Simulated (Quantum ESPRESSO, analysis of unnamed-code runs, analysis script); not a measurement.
Entries from a set of simulations; values are calculated unless marked as measured.

**Where V_O puts its levels in Li2O (Fm-3m) (Quantum ESPRESSO)**

The cell holds 80 atoms: 54 Li and 26 O. Cell: a = 9.855 Å, b = 9.855 Å, c = 9.855 Å, α = 60.0°, β = 60.0°, γ = 60.0°. It derives from Li2O (space group Fm-3m). Nearest the centre at fractional (0.667, 0.333, 0.667): Li40 at 2.34 Å, Li62 at 2.34 Å, Li34 at 2.35 Å, Li68 at 2.35 Å, Li44 at 2.35 Å, Li31 at 2.35 Å, Li58 at 2.36 Å, Li71 at 2.36 Å. The cell carries charge +2.

```
method                                                                                                     : Quantum ESPRESSO plane-wave DFT, PBEsol, GBRV 1.5 PBEsol potentials; relaxation of all atoms of a defect supercell at fixed charge in a uniform background (and 2 further levels or steps)
program                                                                                                    : Quantum ESPRESSO 7.5 and analysis script
settings of one run                                                                                        : k points one point (1/4, 1/4, 1/4), cutoff 544.228 eV, 162 bands, potential files O: o_pbesol_v1.2.uspp.F.UPF, Li: li_pbesol_v1.4.uspp.F.UPF, valence O: 6.0, Li: 3.0 e, potential kinds O: us, Li: us, strain 0.014 linear, eps taken at zero strain, pp set GBRV 1.5 PBEsol, ecut scale 0.9, cell from relaxed with Quantum ESPRESSO at this level in an earlier run
cost                                                                                                       : 3 runs, 7.7 min in all on 4 MPI ranks of Arm Neoverse V2, shared host (the runs of this entry)
notes                                                                                                      : The cell carries charge +2 in a uniform background. Limits: one k-point off the zone centre stands for the whole zone; PBEsol makes the gap too small and tends to spread out bound carriers.
gap of the host                                                                                            : 4.81 eV
level (plus 2/plus 1)                                                                                      : 1.32 eV above the valence top
level (plus 1/0)                                                                                           : 2.54 eV above the valence top
formation energy at charge plus 2, Fermi level at the valence top, the exchanged atoms from their elements : 2.61 eV
formation energy at charge plus 1, Fermi level at the valence top, the exchanged atoms from their elements : 3.93 eV
formation energy at charge 0, Fermi level at the valence top, the exchanged atoms from their elements      : 6.47 eV
```

With Quantum ESPRESSO, V_O has (+2/+1) at 1.32 and (+1/0) at 2.54 eV above the valence top, in a gap of 4.81 eV (charges 0 to +2 were run). The largest correction, 0.855 eV at charge +2, is 1.276 eV from the point charge and -0.421 eV from the shift.

[Logs are printed without paths, hosts, clocks, repeated set-up lines and the standing remarks that a program may print on its own settings, such as how far it seeks lower states.]

[Hosts, paths, dates, database ids (printed as entryN), source tags and the programs' standing remarks are cut or masked in the printed files.]
